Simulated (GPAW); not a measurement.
**KF (Carobbiite): convergence and level of theory in optics**

How far do the settings move the optical read-outs of KF (Carobbiite)?

Calculated with GPAW 26.7.0; DFT, PBE, plane-wave PAW (GPAW data sets), scalar-relativistic, RPA, optical limit.

## 1. Starting point

Symmetry: Fm-3m, No. 225, cubic system. The conventional cell has a = 5.344 Å, b = 5.344 Å, c = 5.344 Å, α = 90.00°, β = 90.00°, γ = 90.00°. K has 6 F at 2.67 Å nearest. Nearest to F lie 6 K at 2.67 Å. Farther neighbours and most contacts between anions are not listed.

## 2. Ground state

First the ground state: is it a metal or has it a gap?

This step: DFT, PBE, plane-wave PAW (GPAW data sets), scalar-relativistic, ground state (GPAW 26.7.0).

Contents of gs.py:

```python
from ase import Atoms
from ase.dft.bandgap import bandgap
from gpaw import GPAW, PW, FermiDirac

atoms = Atoms(['K', 'F'],
              cell=[[0.00000000, 2.67185000, 2.67185000],
                    [2.67185000, 0.00000000, 2.67185000],
                    [2.67185000, 2.67185000, 0.00000000]],
              scaled_positions=[[0.00000000, 0.00000000, 0.00000000],
                                [0.50000000, 0.50000000, 0.50000000]],
              pbc=[True, True, True])
atoms.calc = GPAW(mode=PW(400), xc='PBE', kpts={'size': (7, 7, 7), 'gamma': True},
                  occupations=FermiDirac(0.05), maxiter=150, txt='gs.txt')
print('energy (eV)', atoms.get_potential_energy())
print('Fermi level (eV)', atoms.calc.get_fermi_level())
print('valence electrons', atoms.calc.get_number_of_electrons())
print('gap (eV)', bandgap(atoms.calc, output=None)[0])
print('direct gap (eV)', bandgap(atoms.calc, direct=True, output=None)[0])
atoms.calc.write('gs.gpw')
```

Started as:

```
> OMP_NUM_THREADS=1 python gs.py
```

Numbers of over 12 decimals in the logs are rounded to 6 here.

The program printed:

```text
__  _  _
 | _ |_)|_||  |
 |__||  | ||/\| - 26.7.0

Versions:
  Python: 3.12.14
  ASE:    3.29.0
  Numpy:  2.5.5
  Scipy:  1.18.1
  Libxc:  7.0.0

Input parameters:
  mode=PW(ecut=400.0),
  kpts=MonkhorstPack(size=(7, 7, 7), gamma=True),
  maxiter=150,
  occupations=Occupations(name='fermi-dirac', width=0.05, fixmagmom=False),
  xc=XC(name='PBE')

Diagonalizing LCAO Hamiltonian
Converting LCAO to pw mode

[...]
|          1 |       -19.191 |     2.000 |
|          2 |        -9.728 |     2.000 |
[...]
|          7 |        -0.356 |     2.000 |
|          8 |         5.801 |     0.000 |

Gap: 6.157 eV
Transition (v -> c):
  (s=0, k=0, n=7, [0.00, 0.00, 0.00]) -> (s=0, k=0, n=8, [0.00, 0.00, 0.00])
No difference between direct/indirect transitions

--- standard output ---
energy (eV) -7.287592
Fermi level (eV) 1.445755
valence electrons 16.0
gap (eV) 6.157292
direct gap (eV) 6.157292
[key lines of the parts left out:]
Converged in 9 steps
Free energy:      -7.287592
dipole moment: (-19.462914, -19.462914, -19.462914)  # |e|*Ang
```

Wall time 3.5 s (1 thread of Arm Neoverse V2, shared host); peak memory 0.12 GiB.

Read-outs, printed or worked out from the files:

| Property | Result |
| --- | --- |
| energy | -7.288 eV |
| Fermi energy | 1.446 eV |
| gap on the k-mesh | 6.157 eV |
| direct gap on the mesh | 6.157 eV |
| electrons | 16 |

There is a gap, 6.16 eV on this mesh (points off the mesh can give less), so no carriers' term is needed.

## 3. Bands for the response

At the fixed density, many empty bands are solved on the mesh of the response, since the spectrum sums over them.

This step: DFT, PBE, plane-wave PAW (GPAW data sets), scalar-relativistic, bands at fixed density (GPAW 26.7.0).

Contents of nscf.py:

```python
from ase.dft.bandgap import bandgap
from gpaw import GPAW, FermiDirac

calc = GPAW('gs.gpw').fixed_density(kpts={'size': (16, 16, 16), 'gamma': True}, nbands=26, convergence={'bands': 20},
                                    occupations=FermiDirac(0.001), txt='nscf.txt')
print('gap (eV)', bandgap(calc, output=None)[0])
print('direct gap (eV)', bandgap(calc, direct=True, output=None)[0])
calc.write('full.gpw', mode='all')
```

Started as:

```
> OMP_NUM_THREADS=1 python nscf.py
```

The program printed:

```text
Diagonalizing LCAO Hamiltonian
Converting LCAO to pw mode
convergence criteria:
- Maximum integral of absolute [eigenst]ate change: 4e-08 eV^2 / valence electron
maximum number of iterations: 150

SCF iterations
|iter     |      energy | eigst |  dens |
|iter:   1||             | +3.00 |       |
|iter:   2||             | +1.48 |       |
|iter:   3||             | -0.88 |       |
|iter:   4||             | -2.82 |       |
|iter:   5||             | -4.81 |       |
|iter:   6||             | -6.43 |       |
|iter:   7||             | -7.51c|       |
SCF steps: 7
  __  _  _
 | _ |_)|_||  |
 |__||  | ||/\| - 26.7.0

Versions:
  Python: 3.12.14
  ASE:    3.29.0
  Numpy:  2.5.5
  Scipy:  1.18.1
  Libxc:  7.0.0

Input parameters:
  mode=PW(ecut=400.0),
  convergence={'bands': 20},
  gpts=array([18, 18, 18]),
  kpts=MonkhorstPack(size=(16, 16, 16), gamma=True),
  maxiter=150,
  nbands=26,
  occupations=Occupations(name='fermi-dirac', width=0.001, fixmagmom=False),
  parallel={},
  xc=XC(name='PBE')

--- standard output ---
gap (eV) 6.146945
direct gap (eV) 6.157292
```

Elapsed: 33 s, on 1 thread; peak memory 0.19 GiB.

Numbers from this step:

* gap on the k-mesh: 6.147 eV

## 4. Dielectric function, RPA

Local fields let the induced charge screen the field inside the cell, which as a rule lowers ε, most along directions where the density is uneven.

This step: DFT, PBE, plane-wave PAW (GPAW data sets), scalar-relativistic, RPA, optical limit (GPAW 26.7.0).

Contents of df.py:

```python
from gpaw.response.df import DielectricFunction

df = DielectricFunction('full.gpw', frequencies={'type': 'nonlinear', 'domega0': 0.03, 'omega2': 8},
                        ecut=30,
                        eta=0.05,
                        nbands=20,
                        txt='df.txt')
for direction in ['x']:
    df.get_dielectric_function(xc='RPA', direction=direction, filename=f'df_{direction}.csv')
```

Started as:

```
> OMP_NUM_THREADS=1 python df.py
```

The program printed:

```text
Using integrator: PointIntegrator
NonLinearFrequencyDescriptor(from 0.000 to 53.065 eV, 473 points)
Nonperiodic BCs:  [False False False]
Using integrator: PointIntegrator
NonLinearFrequencyDescriptor(from 0.000 to 53.065 eV, 473 points)
Nonperiodic BCs:  [False False False]

Calculating chi0 body with:
    Ground state adapter containing:
    Number of spins: 1
    Number of kpoints: 4096
    Number of irreducible kpoints: 145
    Number of completely occupied states: 8
    Number of partially occupied states: 8

    Linear response parametrization:
    q_c: [0.0, 0.0, 0.0]
[...]
Calculating chi0 optical extensions with:
    Ground state adapter containing:
    Number of spins: 1
    Number of kpoints: 4096
    Number of irreducible kpoints: 145
    Number of completely occupied states: 8
    Number of partially occupied states: 8

    Linear response parametrization:
    Number of frequency points: 473
    Planewave cutoff: 30.0
    Number of bands: 20
    Number of planewaves: 15
    Broadening (eta): 0.05
Integrating chi0 head and wings.

Symmetries of q_c:
    Direct symmetries (Uq -> q): 48
    Indirect symmetries (TUq -> q): 0
In total 48 allowed symmetries.

145 groups of equivalent kpoints. 96.4599609375% reduction.

Integral kind: spectral function wings
```

Run time: 6.7 s. Hardware: 1 thread; peak memory 0.2 GiB.

Read-outs, printed or worked out from the files:

| Property | Result |
| --- | --- |
| electronic dielectric constant ε∞, mean over x, y and z (by symmetry where fewer were run) | 1.898 |

The Im ε, E ∥ x has structure finer than the step of the table below, so its rows give means over 0.5 eV, whole bins alone (the curve runs from 0 to 20.1 eV). Peaks (eV: height): 10.31: 1.80, 11.79: 1.51, 13.51: 1.42, 15.05: 0.949, 15.83: 0.911, 18.85: 1.45.

Sum at mesh points, not converged in k; values under the direct gap are tails of Lorentzian lines. Table of Im ε, E ∥ x by photon energy; means over each step:

```csv
photon energy (eV),"Im ε, E ∥ x"
0.5,2.9e-4
1.0,5.9e-4
1.5,9.1e-4
2.0,0.00127
2.5,0.00167
3.0,0.00216
3.5,0.00276
4.0,0.00356
4.5,0.00471
5.0,0.00656
5.5,0.0104
6.0,0.0456
6.5,0.276
7.0,0.400
7.5,0.496
8.0,0.545
8.5,0.782
9.0,0.998
9.5,1.20
10.0,1.49
10.5,1.55
11.0,0.594
11.5,1.16
12.0,1.17
12.5,0.884
13.0,1.05
13.5,1.20
14.0,0.725
14.5,0.294
15.0,0.732
15.5,0.691
16.0,0.820
16.5,0.529
17.0,0.425
17.5,0.462
18.0,0.618
18.5,1.08
19.0,1.34
19.5,1.08
```

## 5. Broadening, 0.3 eV

The broadening is typed; it stands in for lifetimes and for the finite mesh, and it sets peak heights.

df.py, as its differences from that of step 4:

```diff
@@ -4,3 +4,3 @@
                         ecut=30,
-                        eta=0.05,
+                        eta=0.3,
                         nbands=20,
```

Started as:

```
> OMP_NUM_THREADS=1 python df.py
```

The program printed:

```text
Using integrator: PointIntegrator
NonLinearFrequencyDescriptor(from 0.000 to 53.065 eV, 473 points)
Nonperiodic BCs:  [False False False]
Using integrator: PointIntegrator
NonLinearFrequencyDescriptor(from 0.000 to 53.065 eV, 473 points)
Nonperiodic BCs:  [False False False]

Calculating chi0 body with:
    Ground state adapter containing:
    Number of spins: 1
    Number of kpoints: 4096
    Number of irreducible kpoints: 145
    Number of completely occupied states: 8
    Number of partially occupied states: 8

    Linear response parametrization:
    q_c: [0.0, 0.0, 0.0]
[...]
Calculating chi0 optical extensions with:
    Ground state adapter containing:
    Number of spins: 1
    Number of kpoints: 4096
    Number of irreducible kpoints: 145
    Number of completely occupied states: 8
    Number of partially occupied states: 8

    Linear response parametrization:
    Number of frequency points: 473
    Planewave cutoff: 30.0
    Number of bands: 20
    Number of planewaves: 15
    Broadening (eta): 0.3
Integrating chi0 head and wings.

Symmetries of q_c:
    Direct symmetries (Uq -> q): 48
    Indirect symmetries (TUq -> q): 0
In total 48 allowed symmetries.

145 groups of equivalent kpoints. 96.4599609375% reduction.

Integral kind: spectral function wings
```

Wall time 6.7 s (1 thread); peak memory 0.2 GiB.

This step gave:

```
electronic dielectric constant ε∞, mean over x, y and z (by symmetry where fewer were run) : 1.897
main peak of Im epsilon, first axis                                                        : 10.28 eV
```

The Im ε has structure finer than the step of the table below, so its rows give means over 0.5 eV, whole bins alone (the curve runs from 0 to 20.1 eV). Peaks (eV: height): base run 10.31: 1.80, 11.79: 1.51, 13.51: 1.42, 15.05: 0.949, 15.83: 0.911, 18.85: 1.45; broadening, 0.3 eV 10.31: 1.37, 11.79: 1.15, 15.83: 0.755, 18.97: 1.14.

The runs together. Table of Im ε by photon energy; means over each step:

```csv
photon energy (eV),base run,"broadening, 0.3 eV"
0.5,2.9e-4,0.00174
1.0,5.9e-4,0.00353
1.5,9.1e-4,0.00545
2.0,0.00127,0.00757
2.5,0.00167,0.0100
3.0,0.00216,0.0129
3.5,0.00276,0.0165
4.0,0.00356,0.0213
4.5,0.00471,0.0280
5.0,0.00656,0.0388
5.5,0.0104,0.0600
6.0,0.0456,0.124
6.5,0.276,0.272
7.0,0.400,0.397
7.5,0.496,0.488
8.0,0.545,0.586
8.5,0.782,0.758
9.0,0.998,0.949
9.5,1.20,1.13
10.0,1.49,1.31
10.5,1.55,1.26
11.0,0.594,0.892
11.5,1.16,1.04
12.0,1.17,1.06
12.5,0.884,0.940
13.0,1.05,1.00
13.5,1.20,1.01
14.0,0.725,0.742
14.5,0.294,0.528
15.0,0.732,0.652
15.5,0.691,0.706
16.0,0.820,0.724
16.5,0.529,0.582
17.0,0.425,0.512
17.5,0.462,0.546
18.0,0.618,0.688
18.5,1.08,0.973
19.0,1.34,1.12
19.5,1.08,0.979
```

ε∞ stays at 1.90, at about the same cost with the bands' step included (this step alone took 6.7 s, against 6.7 s).

## 6. Scissors of 1 eV

A scissors shift moves all empty bands up rigidly, as a cheap stand-in for the quasiparticle correction.

df.py, as its differences from that of step 5:

```diff
@@ -4,4 +4,5 @@
                         ecut=30,
-                        eta=0.3,
+                        eta=0.05,
                         nbands=20,
+                        eshift=1,
                         txt='df.txt')
```

Started as:

```
> OMP_NUM_THREADS=1 python df.py
```

The program printed:

```text
Using integrator: PointIntegrator
NonLinearFrequencyDescriptor(from 0.000 to 53.065 eV, 473 points)
Nonperiodic BCs:  [False False False]
Using integrator: PointIntegrator
NonLinearFrequencyDescriptor(from 0.000 to 53.065 eV, 473 points)
Nonperiodic BCs:  [False False False]

Calculating chi0 body with:
    Ground state adapter containing:
    Number of spins: 1
    Number of kpoints: 4096
    Number of irreducible kpoints: 145
    Number of completely occupied states: 8
    Number of partially occupied states: 8

    Linear response parametrization:
    q_c: [0.0, 0.0, 0.0]
[...]
Calculating chi0 optical extensions with:
    Ground state adapter containing:
    Number of spins: 1
    Number of kpoints: 4096
    Number of irreducible kpoints: 145
    Number of completely occupied states: 8
    Number of partially occupied states: 8

    Linear response parametrization:
    Number of frequency points: 473
    Planewave cutoff: 30.0
    Number of bands: 20
    Number of planewaves: 15
    Broadening (eta): 0.05
Integrating chi0 head and wings.

Symmetries of q_c:
    Direct symmetries (Uq -> q): 48
    Indirect symmetries (TUq -> q): 0
In total 48 allowed symmetries.

145 groups of equivalent kpoints. 96.4599609375% reduction.

Integral kind: spectral function wings
```

It took 6.7 s on 1 thread; peak memory 0.2 GiB.

This step gave:

- electronic dielectric constant ε∞, mean over x, y and z (by symmetry where fewer were run): 1.839
- centre of weight of the strongest loss peak in the window: 14.86 eV

The Im ε has structure finer than the step of the table below, so its rows give means over 0.5 eV, whole bins alone (the curve runs from 0 to 20.1 eV). Peaks (eV: height): base run 10.31: 1.80, 11.79: 1.51, 13.51: 1.42, 15.05: 0.949, 15.83: 0.911, 18.85: 1.45; scissors of 1 eV 11.25: 1.82, 12.83: 1.53, 14.49: 1.43, 16.03: 0.993, 16.75: 0.909, 19.81: 1.46.

The runs together. Im ε against photon energy; means over each step:

```csv
photon energy (eV),base run,scissors of 1 eV
0.5,2.9e-4,2.2e-4
1.0,5.9e-4,4.4e-4
1.5,9.1e-4,6.8e-4
2.0,0.00127,9.4e-4
2.5,0.00167,0.00122
3.0,0.00216,0.00154
3.5,0.00276,0.00192
4.0,0.00356,0.00238
4.5,0.00471,0.00297
5.0,0.00656,0.00375
5.5,0.0104,0.00488
6.0,0.0456,0.00672
6.5,0.276,0.0106
7.0,0.400,0.0464
7.5,0.496,0.275
8.0,0.545,0.402
8.5,0.782,0.497
9.0,0.998,0.544
9.5,1.20,0.782
10.0,1.49,1.00
10.5,1.55,1.20
11.0,0.594,1.49
11.5,1.16,1.55
12.0,1.17,0.600
12.5,0.884,1.16
13.0,1.05,1.17
13.5,1.20,0.886
14.0,0.725,1.05
14.5,0.294,1.20
15.0,0.732,0.727
15.5,0.691,0.295
16.0,0.820,0.729
16.5,0.529,0.694
17.0,0.425,0.820
17.5,0.462,0.529
18.0,0.618,0.426
18.5,1.08,0.462
19.0,1.34,0.621
19.5,1.08,1.08
```

ε∞ goes from 1.90 to 1.84, at about the same cost with the bands' step included (this step alone took 6.7 s, against 6.7 s).

## 7. Long-range kernel, α = 0.2 with scissors of 0.5 eV

A model kernel that shifts strength to the edge, as excitons do.

This step: DFT, PBE, plane-wave PAW (GPAW data sets), scalar-relativistic, linear-response TDDFT with the long-range kernel, α = 0.2, optical limit (GPAW 26.7.0).

Contents of df.py:

```python
from gpaw.response.df import DielectricFunction

df = DielectricFunction('full.gpw', frequencies={'type': 'nonlinear', 'domega0': 0.03, 'omega2': 8},
                        ecut=30,
                        eta=0.05,
                        nbands=20,
                        eshift=0.5,
                        txt='df.txt')
for direction in ['x']:
    df.get_dielectric_function(xc='LR0.2', direction=direction, filename=f'df_{direction}.csv')
```

Started as:

```
> OMP_NUM_THREADS=1 python df.py
```

The program printed:

```text
Using integrator: PointIntegrator
NonLinearFrequencyDescriptor(from 0.000 to 53.065 eV, 473 points)
Nonperiodic BCs:  [False False False]
Using integrator: PointIntegrator
NonLinearFrequencyDescriptor(from 0.000 to 53.065 eV, 473 points)
Nonperiodic BCs:  [False False False]

Calculating chi0 body with:
    Ground state adapter containing:
    Number of spins: 1
    Number of kpoints: 4096
    Number of irreducible kpoints: 145
    Number of completely occupied states: 8
    Number of partially occupied states: 8

    Linear response parametrization:
    q_c: [0.0, 0.0, 0.0]
[...]
Calculating chi0 optical extensions with:
    Ground state adapter containing:
    Number of spins: 1
    Number of kpoints: 4096
    Number of irreducible kpoints: 145
    Number of completely occupied states: 8
    Number of partially occupied states: 8

    Linear response parametrization:
    Number of frequency points: 473
    Planewave cutoff: 30.0
    Number of bands: 20
    Number of planewaves: 15
    Broadening (eta): 0.05
Integrating chi0 head and wings.

Symmetries of q_c:
    Direct symmetries (Uq -> q): 48
    Indirect symmetries (TUq -> q): 0
In total 48 allowed symmetries.

145 groups of equivalent kpoints. 96.4599609375% reduction.

Integral kind: spectral function wings
```

Wall time 6.7 s (1 thread); peak memory 0.2 GiB.

Read-outs, printed or worked out from the files:

* electronic dielectric constant ε∞, mean over x, y and z (by symmetry where fewer were run): 1.881

The Im ε has structure finer than the step of the table below, so its rows give means over 1 eV, whole bins alone (the curve runs from 0 to 20.1 eV). Peaks (eV: height): base run 10.3: 1.80, 11.8: 1.51, 13.5: 1.42, 15.1: 0.949, 15.8: 0.911, 18.9: 1.45; long-range kernel, α = 0.2 with scissors of 0.5 eV 7.6: 0.566, 10.7: 1.85, 12.3: 1.55, 14.0: 1.42, 15.5: 1.00, 16.3: 0.917, 19.3: 1.49.

The runs together. The Im ε by photon energy; means over each step:

```csv
photon energy (eV),base run,"long-range kernel, α = 0.2 with scissors of 0.5 eV"
1,5.9e-4,5.3e-4
2,0.00127,0.00112
3,0.00217,0.00188
4,0.00361,0.00300
5,0.00678,0.00506
6,0.0811,0.0123
7,0.410,0.265
8,0.571,0.510
9,0.998,0.808
10,1.49,1.26
11,0.876,1.36
12,1.12,1.09
13,1.09,0.942
14,0.721,1.09
15,0.583,0.459
16,0.756,0.774
17,0.449,0.557
18,0.650,0.488
19,1.26,1.10
```

ε∞ goes from 1.90 to 1.88, at about the same cost with the bands' step included (this step alone took 6.7 s, against 6.7 s). Kernel and scissors change together here, so their effects are mixed.

## 8. The ladder

Times include the step that made the bands; memory is that of the last step alone.

Times are for 1 thread of Arm Neoverse V2, shared host. The runs compared:

```csv
no.,run,"electronic dielectric constant ε∞, mean over x, y and z (by symmetry where fewer were run)",time,memory (GiB)
1,"dielectric function, RPA",1.898,39 s,0.2
2,"broadening, 0.3 eV",1.897,39 s,0.2
3,scissors of 1 eV,1.839,39 s,0.2
4,"long-range kernel, α = 0.2 with scissors of 0.5 eV",1.881,39 s,0.2
```

## 9. What came out

| Item | Value |
| --- | --- |
| electronic dielectric constant ε∞, mean over x, y and z (by symmetry where fewer were run) (RPA) | 1.90 |

In words: ε∞ moves most in “scissors of 1 eV” (-3 %). It changes by under 1 % in “long-range kernel, α = 0.2 with scissors of 0.5 eV” and “broadening, 0.3 eV”. On the mesh the gap is 6.15 eV and the least direct gap 6.16 eV. Across the runs of step 8 the electronic dielectric constant ε∞, mean over x, y and z (by symmetry where fewer were run) runs from 1.84 (scissors of 1 eV) to 1.90 (dielectric function, RPA). In the base spectrum excitons and phonon-assisted transitions are missing; PBE gaps are as a rule too small, which pulls the onset down and ε∞ up. Long-range and bootstrap kernels model the attraction of electron and hole only roughly. The curves end at 20 eV, about where the summed bands run out. In this version of GPAW the matrix elements of the optical limit are incomplete, which can lower ε − 1 by up to a tenth where first-row anions or d states rule, and shift it by more in d metals. In the base run the sum runs over mesh points 0.13 Å⁻¹ apart with no interpolation, so peaks are partly noise of the mesh and static values carry its error.

[Machine, clock and banner lines and Python warnings are left out of the logs.]

[Logs are printed without paths, hosts, clocks, repeated set-up lines and the standing remarks that a program may print on its own settings, such as how far it seeks lower states.]

[Hosts, paths, dates, database ids (printed as entryN), source tags and the programs' standing remarks are cut or masked in the printed files.]
